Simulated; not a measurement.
## V_Cl (0) in a 40-atom cell of ThCl4 (I4_1/amd)

One charge state (0) of a vacancy in ThCl4 (I4_1/amd), run in a cell of 40 host atoms with 1 Cl taken out.

Main program and level: unnamed code; plane-wave PAW DFT, PBEsol and r2SCAN; relaxation and single points of a defect supercell.

This is a report of a sequence of runs, with most program output left out.

### 1. Starting point

The cell holds 39 atoms: 8 Th and 31 Cl. Cell: a = 11.295 Å, b = 11.295 Å, c = 11.947 Å, α = 58.1°, β = 58.1°, γ = 63.9°. It derives from ThCl4 (space group I4_1/amd). Nearest the centre at fractional (0.621, 0.306, 0.694): Th7 at 2.71 Å, Th4 at 2.89 Å, Cl35 at 3.13 Å, Cl23 at 3.16 Å, Cl18 at 3.46 Å, Cl29 at 3.46 Å, Cl38 at 3.61 Å, Cl15 at 3.61 Å.

Known beforehand: the electronic dielectric constant, (4.06, 4.06, 3.65), and the static one, (11.69, 11.69, 6.61), from a response run on this crystal (DFPT, PBEsol) at that run's own cell.

The cell's shortest repeat is 11.3 Å.

The run is spin-polarised, with the moment locked to 1 μB.

### 2. Relaxing the atoms, PBEsol

Random displacements of about 0.08 Å break the site symmetry at the start, so that the relaxation can reach a distorted minimum if there is one. Forces are taken at the zone centre alone. The electron count is odd, so at least one spin is unpaired; this run locks the moment at 1 μB.

q0_M1.relax/input.yaml reads:

```yaml
crystal:
  lattice:
    - [0.0, 8.44763865, 7.49706721]
    - [8.44763865, 0.0, 7.49706721]
    - [8.44763865, 8.44763865, 0.0]
  atoms:
    - { symbol: Th, position: [0.125, 0.625, 0.875] }
    - { symbol: Th, position: [0.375, 0.875, 0.125] }
    - { symbol: Th, position: [0.625, 0.125, 0.375] }
    - { symbol: Th, position: [0.875, 0.375, 0.625] }
    - { symbol: Th, position: [0.0, 0.0, 0.0] }
    - { symbol: Th, position: [0.25, 0.25, 0.25] }
    - { symbol: Th, position: [0.5, 0.5, 0.5] }
    - { symbol: Th, position: [0.75, 0.75, 0.75] }
    - { symbol: Cl, position: [0.12067919, 0.80618994, 0.19381006] }
    - { symbol: Cl, position: [0.37067919, 0.05618994, 0.44381006] }
    - { symbol: Cl, position: [0.87067919, 0.55618994, 0.94381006] }
    - { symbol: Cl, position: [0.24567919, 0.43118994, 0.75432081] }
    - { symbol: Cl, position: [0.49567919, 0.68118994, 0.00432081] }
    - { symbol: Cl, position: [0.74567919, 0.93118994, 0.25432081] }
    - { symbol: Cl, position: [0.99567919, 0.18118994, 0.50432081] }
    - { symbol: Cl, position: [0.12932081, 0.44381006, 0.37067919] }
    - { symbol: Cl, position: [0.37932081, 0.69381006, 0.62067919] }
    - { symbol: Cl, position: [0.62932081, 0.94381006, 0.87067919] }
    - { symbol: Cl, position: [0.87932081, 0.19381006, 0.12067919] }
    - { symbol: Cl, position: [0.00432081, 0.81881006, 0.68118994] }
    - { symbol: Cl, position: [0.25432081, 0.06881006, 0.93118994] }
    - { symbol: Cl, position: [0.50432081, 0.31881006, 0.18118994] }
    - { symbol: Cl, position: [0.75432081, 0.56881006, 0.43118994] }
    - { symbol: Cl, position: [0.06881006, 0.25432081, 0.74567919] }
    - { symbol: Cl, position: [0.31881006, 0.50432081, 0.99567919] }
    - { symbol: Cl, position: [0.56881006, 0.75432081, 0.24567919] }
    - { symbol: Cl, position: [0.81881006, 0.00432081, 0.49567919] }
    - { symbol: Cl, position: [0.19381006, 0.87932081, 0.80618994] }
    - { symbol: Cl, position: [0.44381006, 0.12932081, 0.05618994] }
    - { symbol: Cl, position: [0.69381006, 0.37932081, 0.30618994] }
    - { symbol: Cl, position: [0.94381006, 0.62932081, 0.55618994] }
    - { symbol: Cl, position: [0.05618994, 0.37067919, 0.12932081] }
    - { symbol: Cl, position: [0.30618994, 0.62067919, 0.37932081] }
    - { symbol: Cl, position: [0.55618994, 0.87067919, 0.62932081] }
    - { symbol: Cl, position: [0.80618994, 0.12067919, 0.87932081] }
    - { symbol: Cl, position: [0.18118994, 0.99567919, 0.31881006] }
    - { symbol: Cl, position: [0.43118994, 0.24567919, 0.56881006] }
    - { symbol: Cl, position: [0.68118994, 0.49567919, 0.81881006] }
    - { symbol: Cl, position: [0.93118994, 0.74567919, 0.06881006] }
  host:
    repeats: [1, 1, 1]
    atoms:
      - { symbol: Th, position: [0.125, 0.625, 0.875] }
      - { symbol: Th, position: [0.375, 0.875, 0.125] }
      # ... 38 more atoms of the perfect host
basis:
  ecutwfc: 420
  xc_grid: 2
hamiltonian:
  xc: pbesol
kpoints:
  mp_grid: { grid: [1, 1, 1] }
magnetization:
  spin_polarized: true
  initial_magnetization: 1
  spin_locking: { lock_magnetization: hard }
scf:
  occupations: { method: fixed }
  max_iter: 60
output:
  forces: true
  charged_corrections:
    epsilon: [4.06, 4.06, 3.65]
    static_epsilon: [11.69, 11.69, 6.61]
    defect_position: [0.620679, 0.30619, 0.69381]
relax:
  f_tol: 0.03
  max_steps: 80
  random_displacement: { amplitude: 0.08, seed: 7001 }
checkpoint:
  write: "../q0_M1.relax.run"
  compress: false
  write_wavefunctions: true
  write_every: 100000
```

Run with:

```bash
$ dft run input.yaml --threads 4 --pin off --max-ram 7536MiB --backend cpu --events-out ev --progress --plain --runs-dir out
```

Run time: 74 s. Hardware: 4 threads of Arm Neoverse V1, shared host; peak memory 1.6 GiB; 4.8 min of CPU time.

Step by step:

| step | energy less that of the first step (eV) | largest force component (eV/Å) |
| --- | --- | --- |
| 1 | 0.0000 | 1.3186 |
| 2 | -0.5731 | 0.9051 |
| 3 | -0.7849 | 0.1366 |
| 4 | -0.7974 | 0.0456 |
| 5 | -0.7997 | 0.0245 |
| 6 | -0.7999 | 0.0219 |

The atoms that moved most (Å, from the sites as typed, ahead of the random displacement, the mean shift of all atoms taken out):

| atom | dx | dy | dz | length |
| --- | --- | --- | --- | --- |
| Cl12 | -0.006 | 0.263 | 0.007 | 0.263 |
| Cl37 | 0.006 | 0.262 | 0.006 | 0.262 |
| Cl23 | 0.001 | 0.059 | -0.241 | 0.248 |
| Cl30 | -0.007 | -0.187 | -0.028 | 0.190 |
| Cl17 | 0.007 | -0.187 | -0.027 | 0.189 |
| Cl10 | 0.181 | -0.002 | 0.017 | 0.182 |
| Cl11 | -0.180 | -0.001 | 0.017 | 0.181 |
| Th4 | 0.000 | 0.113 | 0.138 | 0.178 |

The relaxed structure:

```xyz
39
Lattice="0.0000 8.4476 7.4971 8.4476 0.0000 7.4971 8.4476 8.4476 0.0000" Properties=species:S:1:pos:R:3 pbc="T T T"
Th   12.6626    8.4454    5.6382
Th    8.4395    4.2141    9.3982
Th    4.2173    8.4455    5.6373
Th    8.4398   12.7891    9.5270
Th   -0.0077   -0.0229   -0.0293
Th    4.2069    4.2186    3.7739
Th    8.4400    8.4172    7.4624
Th   12.6725   12.6664   11.2709
Cl    8.4403    2.6450    6.9498
Cl    4.3974    6.8830    3.2347
Cl   12.4833   15.3314   10.7328
Cl   10.0011    8.7148    5.0996
Cl    5.7779    4.3377    8.8535
Cl   10.0055    8.4115   12.5544
Cl    5.8120   12.6003    8.8704
Cl    6.8523    4.2762    4.3950
Cl   11.1033    8.2646    8.0367
Cl   15.3320   12.5443   11.8319
Cl    2.6351    8.4873    8.0486
Cl   12.8270    5.7850    6.1833
Cl    8.4394   10.0152    2.3915
Cl    4.0482    5.7856    6.1831
Cl    8.4403   10.0777    9.6970
Cl    8.4408    6.9836    2.4848
Cl   12.7155   11.0938    6.2021
Cl    8.4397    6.8708    9.9227
Cl    4.1635   11.0943    6.2012
Cl   14.2443    8.4857    8.0487
Cl    1.5472    4.0948    4.3352
Cl    5.7760    8.2645    8.0356
Cl   10.0262   12.7237   11.8916
Cl    4.2794    1.5671    3.2089
Cl    8.4387    5.7937    6.9421
Cl   12.6021   10.0145   10.7057
Cl    8.4391   14.1339    7.0380
Cl   11.1013    4.3400    8.8542
Cl    6.8788    8.7136    5.0987
Cl   11.0681   12.6022    8.8711
Cl    6.8747    8.4117   12.5550
```

The largest force component ends at 0.0219 eV/Å, within the tolerance of 0.03 eV/Å. The energy fell by 0.80 eV, counted from the randomly displaced start.

The atoms nearest to the centre after the run:

| atom | distance (Å) |
| --- | --- |
| Th7 | 2.736 |
| Cl23 | 2.934 |
| Cl35 | 3.031 |
| Th4 | 3.080 |
| Cl29 | 3.361 |
| Cl18 | 3.369 |
| Cl12 | 3.397 |
| Cl37 | 3.406 |

### 3. Single point on the relaxed structure

Defect states can disperse in a cell of this size, so the energy is taken again at a 2×2×2 shifted mesh, on the relaxed structure. This run also reports how far each state near the gap is spread, and the spin density at the nuclei.

The sampling is now a 2×2×2 shifted mesh.

q0_M1.point/input.yaml reads:

```yaml
crystal:
  checkpoint: "../q0_M1.relax.run"
  host: checkpoint
basis:
  ecutwfc: 420
  xc_grid: 2
hamiltonian:
  xc: pbesol
kpoints:
  mp_grid: { grid: [2, 2, 2], shift: [0.5, 0.5, 0.5] }
magnetization:
  spin_polarized: true
  initial_magnetization: 1
  spin_locking: { lock_magnetization: hard }
scf:
  occupations: { method: fermi_dirac, width: 0.01 }
  max_iter: 60
output:
  forces: true
  eigenvalues: true
  charged_corrections:
    epsilon: [4.06, 4.06, 3.65]
    static_epsilon: [11.69, 11.69, 6.61]
    defect_position: [0.620679, 0.30619, 0.69381]
  eigenstates: { localisation: true }
  populations: true
  efg: {}
checkpoint:
  read: "../q0_M1.relax.run"
  write: "../q0_M1.point.run"
  compress: false
  write_wavefunctions: false
  write_every: 100000
```

The job ended after 1.8 min (4 threads; peak memory 4.3 GiB).

Under PBEsol at a 2×2×2 shifted mesh the largest force component on this structure is 0.06 eV/Å.

From eigenstates.tsv, first k-point; energies on the run's zero. The participation number counts the atoms that a state is spread over, of 39; bands count from 0.

| spin | band | energy (eV) | occupation | participation | largest share on | share |
| --- | --- | --- | --- | --- | --- | --- |
| down | 150 | 3.527 | 1.00 | 25.7 | Cl32 | 0.08 |
| down | 151 | 3.575 | 1.00 | 24.9 | Cl26 | 0.09 |
| down | 152 | 3.592 | 1.00 | 26.3 | Cl19 | 0.07 |
| down | 153 | 3.606 | 1.00 | 20.9 | Cl11 | 0.12 |
| down | 154 | 3.635 | 1.00 | 25.8 | Cl10 | 0.08 |
| down | 155 | 3.848 | 1.00 | 27.2 | Cl21 | 0.07 |
| down | 156 | 7.821 | 0.00 | 7.4 | Th5 | 0.24 |
| down | 157 | 7.824 | 0.00 | 8.4 | Th5 | 0.21 |
| down | 158 | 7.835 | 0.00 | 8.1 | Th5 | 0.23 |
| down | 159 | 7.840 | 0.00 | 7.6 | Th5 | 0.26 |
| down | 160 | 7.847 | 0.00 | 7.8 | Th5 | 0.24 |
| up | 151 | 3.572 | 1.00 | 24.4 | Cl26 | 0.09 |
| up | 152 | 3.590 | 1.00 | 26.7 | Cl19 | 0.06 |
| up | 153 | 3.605 | 1.00 | 20.4 | Cl11 | 0.12 |
| up | 154 | 3.634 | 1.00 | 25.7 | Cl10 | 0.08 |
| up | 155 | 3.845 | 1.00 | 27.2 | Cl21 | 0.07 |
| up | 156 | 7.578 | 1.00 | 5.9 | Th7 | 0.33 |
| up | 157 | 7.805 | 0.00 | 8.0 | Th5 | 0.23 |
| up | 158 | 7.808 | 0.00 | 9.2 | Th5 | 0.18 |
| up | 159 | 7.820 | 0.00 | 8.3 | Th5 | 0.21 |
| up | 160 | 7.823 | 0.00 | 8.0 | Th5 | 0.24 |
| up | 161 | 7.835 | 0.00 | 7.2 | Th5 | 0.29 |

Under PBEsol at the first k-point of a 2×2×2 shifted mesh, the highest filled state is spin up, spread over 6 of 39 atoms, and the lowest empty one, 0.23 eV above it, is spin up, spread over 8 of 39 atoms.

Löwdin populations of the atoms near the centre, and their excess over far atoms of the same element, which can also hold differences between inequivalent host sites (the log counts sites from 0):

| atom | distance from the centre (Å) | electrons | excess |
| --- | --- | --- | --- |
| Th7 | 2.74 | 11.259 | 0.031 |
| Cl23 | 2.93 | 7.134 | -0.027 |
| Cl35 | 3.03 | 7.172 | 0.010 |
| Th4 | 3.08 | 11.291 | 0.064 |
| Cl29 | 3.36 | 7.170 | 0.008 |
| Cl18 | 3.37 | 7.169 | 0.008 |
| Cl12 | 3.40 | 7.161 | 0.000 |
| Cl37 | 3.41 | 7.161 | 0.000 |

The largest moments in the atoms' spheres: Th7 0.18, Th4 0.11, Th8 0.03, Th6 0.03, Th5 0.03, Th2 0.02 μB.

Contact couplings A = (2/3) μ0 ge μB gN μN ρs / (2S h), for each element's most abundant magnetic isotope:

| atom | isotope | distance from the centre (Å) | contact spin density (e/Å³) | A (MHz) |
| --- | --- | --- | --- | --- |
| Th7 | 229Th | 2.74 | 2.90 | 61.9 |
| Th4 | 229Th | 3.08 | 1.07 | 22.9 |
| Th5 | 229Th | 5.79 | 0.526 | 11.2 |
| Cl33 | 35Cl | 5.31 | 0.0699 | 4.5 |
| Th6 | 229Th | 5.50 | 0.160 | 3.4 |
| Th8 | 229Th | 5.51 | 0.159 | 3.4 |
| Cl23 | 35Cl | 2.93 | -0.0512 | -3.3 |
| Cl31 | 35Cl | 5.44 | 0.0375 | 2.4 |
| Cl16 | 35Cl | 5.44 | 0.0372 | 2.4 |
| Cl26 | 35Cl | 5.17 | 0.0372 | 2.4 |

### 4. Single point, r2SCAN

r2SCAN on the same structure is run to see how far the result rests on the functional, though not on the errors that semilocal functionals share; the sampling changes too, to the zone centre alone, so differences hold both changes. This run also reports how far each state near the gap is spread, and the spin density at the nuclei.

The sampling is now the zone centre alone.

q0_M1.r2scan/input.yaml, as its differences from q0_M1.point/input.yaml of step 3:

```diff
@@ -4,8 +4,8 @@
 basis:
-  ecutwfc: 420
+  ecutwfc: 500
   xc_grid: 2
 hamiltonian:
-  xc: pbesol
+  xc: r2scan
 kpoints:
-  mp_grid: { grid: [2, 2, 2], shift: [0.5, 0.5, 0.5] }
+  mp_grid: { grid: [1, 1, 1] }
 magnetization:
@@ -28,4 +28,3 @@
 checkpoint:
-  read: "../q0_M1.relax.run"
-  write: "../q0_M1.point.run"
+  write: "../q0_M1.r2scan.run"
   compress: false
```

Run time: 74 s. Hardware: 4 threads; peak memory 2.6 GiB; 4.7 min of CPU time.

Under r2SCAN at the zone centre alone the largest force component on this structure is 0.37 eV/Å, so it isn't at rest in these settings.

Under r2SCAN at the zone centre alone, the highest filled state is spin up, spread over 5 of 39 atoms, and the lowest empty one, 0.43 eV above it, is spin up, spread over 7 of 39 atoms.

The largest moments in the atoms' spheres: Th7 0.21, Th4 0.13, Cl23 0.02, Th2 0.01, Th8 0.01, Th6 0.01 μB.

Contact couplings A = (2/3) μ0 ge μB gN μN ρs / (2S h), for each element's most abundant magnetic isotope:

| atom | isotope | distance from the centre (Å) | contact spin density (e/Å³) | A (MHz) |
| --- | --- | --- | --- | --- |
| Th7 | 229Th | 2.74 | 4.89 | 104.4 |
| Th4 | 229Th | 3.08 | 1.18 | 25.2 |
| Th5 | 229Th | 5.79 | 0.767 | 16.4 |
| Cl33 | 35Cl | 5.31 | 0.0757 | 4.9 |
| Th6 | 229Th | 5.50 | 0.225 | 4.8 |

From the caveats of place-levels on the PBEsol run of this state at a 2×2×2 shifted mesh, each cut to its opening words:

- charge 0 (1 μB): the far atoms show a dipole or second moment of the defect's charge, for which the correction takes or leaves out 0.165 eV: further moments aren't read, and [...]
- charge 0 (1 μB): its displacements don't fall off away from the defect: farther atoms stand 0.09 Å off the host's places

### 5. Summary of results

```
charge                                                                 : 0
total moment                                                           : 1.00 μB, locked in the input
energy gained in the first finished relaxation of this state as set up : 0.80 eV, from the randomly displaced start
largest displacement from the ideal sites (PBEsol)                     : 0.26 Å
atoms nearest to the centre (PBEsol)                                   : Th 2.74, Cl 2.93, Cl 3.03, Th 3.08, Cl 3.36, Cl 3.37, Cl 3.40, Cl 3.41 Å
highest filled state at the first k-point (PBEsol, 2×2×2 shifted mesh) : spin up, spread over 6 of 39 atoms
lowest empty state at the first k-point (PBEsol, 2×2×2 shifted mesh)   : 0.23 eV above it, spin up, spread over 8 of 39 atoms
largest contact hyperfine coupling (PBEsol, 2×2×2 shifted mesh)        : 62 MHz (229Th, Th7)
highest filled state at the first k-point (r2SCAN, zone centre alone)  : spin up, spread over 5 of 39 atoms
lowest empty state at the first k-point (r2SCAN, zone centre alone)    : 0.43 eV above it, spin up, spread over 7 of 39 atoms
```

At charge 0 the cell relaxes by 0.80 eV from its start (a figure that depends in part on that start) in its first finished relaxation; after the last one (PBEsol) atoms stand up to 0.26 Å from the ideal sites; at the first k-point (PBEsol, 2×2×2 shifted mesh) the highest filled state is spread over 6 of 39 atoms and the lowest empty one lies 0.23 eV above it. place-levels (PBEsol) holds charge 0 at 1 μB, and puts (+1/0) at 3.61 eV and (0/−1) at 3.72 eV (with band filling) above the valence top, with a gap of 3.72 eV. The energy fell by 0.800 eV from the randomly displaced start; against the sites as typed, Cl12 ends farthest off, by 0.26 Å, once the mean shift is taken out. Limits (PBEsol results): PBEsol makes the gap too small and tends to spread out bound carriers; spin–orbit coupling, which can matter with heavy atoms, is left out.

[Logs are printed without paths, hosts, clocks, repeated set-up lines and the standing remarks that a program may print on its own settings, such as how far it seeks lower states.]

[Hosts, paths, dates, database ids (printed as entryN), source tags and the programs' standing remarks are cut or masked in the printed files.]

[A defect's name tells the site on which it was built; relaxed atoms can leave that site.]

[For some hosts the program warned that the k-mesh of the response run may be too coarse for force constants and the static dielectric constant; such warnings are not shown here.]
